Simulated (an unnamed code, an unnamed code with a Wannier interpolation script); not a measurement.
Rows from a G0W0 calculation on PbI2 (P6_3mc) (unnamed code; G0W0 on LDA, plane waves, PAW; 6×6×2 mesh, 1047 empty bands, screening to 150 eV), in eV. Spin-orbit coupling is left out.

| row | k | band | start | Σx | Σc at the solution | Vxc |
| --- | --- | --- | --- | --- | --- | --- |
| A | Γ | v1 | 4.856 | -17.291 | 0.985 | -15.710 |
| B | Γ | v2 | 4.116 | -17.461 | 1.715 | -15.030 |
| C | Γ | c1 | 6.888 | -7.531 | -3.541 | -11.543 |
| D | Γ | c2 | 7.138 | -7.672 | -3.511 | -11.617 |
| E | Γ | v4 | 4.112 | -17.216 | 1.679 | -14.883 |
| F | Γ | c3 | 7.943 | -8.428 | -3.662 | -12.593 |

Give the quasiparticle energies and the shift of each level.

The quasiparticle equation reads E = start + Σx + Σc(E) − Vxc.

| row | E (eV) | shift (eV) |
| --- | --- | --- |
| A | 4.261 | −0.596 |
| B | 3.399 | −0.716 |
| C | 7.359 | +0.471 |
| D | 7.573 | +0.435 |
| E | 3.458 | −0.655 |
| F | 8.444 | +0.502 |

The gap over the computed points goes from 2.03 eV to 3.10 eV.

Limits: not at the basis limit; no spin-orbit coupling.

Measured cost: 3.8 min on 1 × NVIDIA H100 80GB HBM3 (shared by up to 6 runs) with 3 threads of AMD EPYC 7R13 (Zen 3), shared host (unnamed code, G0W0, LDA, PbI2, 6 atoms, k-mesh 6×6×2, cutoff 420 eV, 1047 empty bands, screening cutoff 150 eV, contour deformation).

[Runs of the session that timed out or met a known fault of the program may be left out.]

[Hosts, paths, dates, database ids (printed as entryN), source tags and the programs' standing remarks are cut or masked in the printed files.]
